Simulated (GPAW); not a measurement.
Two runs for the S K edge of atom 5 in Ag3SI (Pm-3m). Run A: GPAW, LDA, full core hole (charged cell), 10-atom cell with 6.9 Å between holes, 5×5×5 k points, dipole transitions, Gaussian full width 0.9 eV up to 4 eV, rising linearly to 3.5 eV at 25 eV. Run B differs in one choice.

Energy from the lowest empty level; intensity scaled to a mean of 1 over the first 20 eV:

```
E (eV)     A     B
  -2.0  0.00  0.00
  -1.5  0.00  0.00
  -1.0  0.00  0.00
  -0.5  0.00  0.00
   0.0  0.01  0.00
   0.5  0.05  0.04
   1.0  0.15  0.16
   1.5  0.40  0.38
   2.0  0.90  0.61
   2.5  1.60  1.24
   3.0  1.92  1.94
   3.5  2.32  2.61
   4.0  2.49  2.56
   4.5  2.55  1.75
   5.0  2.27  1.57
   5.5  1.11  1.28
   6.0  0.53  0.87
   6.5  0.56  0.75
   7.0  0.77  0.94
   7.5  0.91  1.10
   8.0  0.91  1.11
   8.5  0.87  1.00
   9.0  0.90  0.88
   9.5  0.96  0.88
  10.0  1.00  0.92
  10.5  0.98  0.92
  11.0  0.93  0.92
  11.5  0.94  1.00
  12.0  1.04  1.18
  12.5  1.16  1.34
  13.0  1.22  1.37
  13.5  1.20  1.28
  14.0  1.11  1.11
  14.5  0.99  0.95
  15.0  0.85  0.82
  15.5  0.71  0.72
  16.0  0.60  0.66
  16.5  0.55  0.61
  17.0  0.56  0.59
  17.5  0.59  0.60
  18.0  0.64  0.63
  18.5  0.70  0.68
  19.0  0.74  0.73
  19.5  0.79  0.78
  20.0  0.82  0.82
  20.5  0.85  0.85
  21.0  0.88  0.88
  21.5  0.90  0.90
  22.0  0.92  0.90
  22.5  0.92  0.90
  23.0  0.92  0.90
  23.5  0.92  0.90
  24.0  0.91  0.90
  24.5  0.89  0.91
  25.0  0.88  0.91
  25.5  0.86  0.90
  26.0  0.84  0.88
  26.5  0.82  0.86
  27.0  0.81  0.83
  27.5  0.80  0.80
  28.0  0.80  0.79
  28.5  0.82  0.79
  29.0  0.85  0.82
  29.5  0.88  0.86
  30.0  0.91  0.91
  30.5  0.94  0.95
  31.0  0.96  0.98
  31.5  0.99  1.01
  32.0  1.02  1.02
```

Q: What was changed?
a) the plane-wave cutoff
b) the size of the supercell
c) the broadening
d) the volume of the cell

(b): run B changes the supercell atoms from 10 to 5. The scaled spectrum changes by 18 % r.m.s. The highest intensity below 16 eV goes from 4.6 eV (2.58) to 3.7 eV (2.77). Other settings could leave a like mark; this is the one that was changed.

Run times and hardware (GPAW, LDA, Ag3SI, cutoff 430 eV), all on 4 MPI ranks of Arm Neoverse V2, shared host:

| run | atoms | k-mesh | spectrum's k-mesh | empty bands | core hole | wall time |
| --- | --- | --- | --- | --- | --- | --- |
| SCF | 5 | 5×5×5 | – | – | – | 6.6 s |
| core-level spectrum | 10 | 4×4×4 | 5×5×5 | 142 | FCH | 1.8 min |
| core-level spectrum | 5 | 4×4×4 | 5×5×5 | 73 | FCH | 20 s |

[Banner, clock and machine lines of the logs are left out without a mark of their own.]

[Logs are printed without paths, hosts, clocks, repeated set-up lines and the standing remarks that a program may print on its own settings, such as how far it seeks lower states.]

[Hosts, paths, dates, database ids (printed as entryN), source tags and the programs' standing remarks are cut or masked in the printed files.]

[Lists of maxima count a maximum above −3 eV only where it reaches 4 % of the highest in the window and stands out from its surroundings by 2 % of it (1.5 % where it reaches 55 %); shoulders and weaker maxima are passed over, and of the rest the first, up to two pre-edge ones and the few strongest are named.]
